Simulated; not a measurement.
# TaN (P-6m2): optical mode 2 A2'' against strain, fitted and tested on a withheld row

System: TaN (P-6m2), 1 N and 1 Ta in the cell. From the study “TaN (P-6m2): modes against biaxial strain in the (0001) plane, that of a and b”.

Method: DFT PBEsol, scalar-relativistic, plane waves, PAW; PAW set soft_1. Settings shared by all rows: cutoff 420 eV. These are harmonic frequencies at zero temperature: anharmonic shifts, linewidths and thermal expansion are left out. Spin-orbit coupling is left out, which can matter for the heavy elements here. The PAW files were made for PBE; the program adapts parts of them to the functional of the run, but their partial waves stay those of PBE, an approximation that was not tested in this session. Only the zone centre was solved, so an instability at another wavevector cannot show here.

Optical modes are counted from below at rest and tracked from member to member by their patterns, and modes that stay within 0.3 cm⁻¹ of each other stand once; labels, where given, are those at rest; the edges not held and the atoms are relaxed in each cell; all runs use 18×18×16 k points and Methfessel-Paxton smearing of 0.2 eV.

Results; the value marked ? is withheld:

| strain (%) | optical mode 2 A2'' (cm⁻¹) |
| --- | --- |
| -4 | 595.21 |
| -3 | 586.42 |
| -2 | 576.60 |
| -1 | 565.84 |
| 0 | 554.26 |
| 1 | 541.95 |
| 2 | ? |
| 3 | 515.06 |
| 4 | 500.59 |

Q: Fit the rows given and predict the optical mode 2 A2'' at strain = 2 %.

**Law.** A mode that keeps its pattern shifts smoothly with strain, linearly at first; a cubic holds the slope and its change. In symbols, ω = c0 + c1 x + c2 x² + c3 x³, x in %, with optical mode 2 A2'' in cm⁻¹.

**Fit.** Least squares on 8 rows gives c0 = 554.297, c1 = -11.9751, c2 = -0.39857 and c3 = 0.0091878.

| strain (%) | computed | fit | computed − fit |
| --- | --- | --- | --- |
| -4 | 595.21 | 595.232 | -0.022 |
| -3 | 586.42 | 586.387 | 0.033 |
| -2 | 576.60 | 576.579 | 0.021 |
| -1 | 565.84 | 565.864 | -0.024 |
| 0 | 554.26 | 554.297 | -0.037 |
| 1 | 541.95 | 541.933 | 0.017 |
| 3 | 515.06 | 515.033 | 0.027 |
| 4 | 500.59 | 500.607 | -0.017 |

At zero strain the mode shifts by -12 cm⁻¹, or -2.16 %, for each percent of strain.

**Prediction.** At strain = 2 % the law predicts 528.826 cm⁻¹. The computed value is 528.86 cm⁻¹, 0.034 above the prediction (under 0.1 % of it). The row lies between fitted rows, so this is an interpolation. The miss is 1.3 times the rms residual of the fit, 0.026.

Wall times in the study that this comes from, which may hold more runs than are used here (PBEsol, TaN, 2 atoms, cutoff 420 eV), all on 4 threads of Intel Xeon at 2.50GHz (Skylake/Cascade Lake), shared host:

| run | k-mesh | runs | wall time |
| --- | --- | --- | --- |
| cell relaxation | 18×18×14 | 1 | 24 s |
| cell relaxation | 18×18×16 | 9 | 21 s to 1.7 min each |
| DFPT phonons | 18×18×16 | 9 | 50 s to 2.5 min each |

[Hosts, paths, dates, database ids (printed as entryN), source tags and the programs' standing remarks are cut or masked in the printed files.]
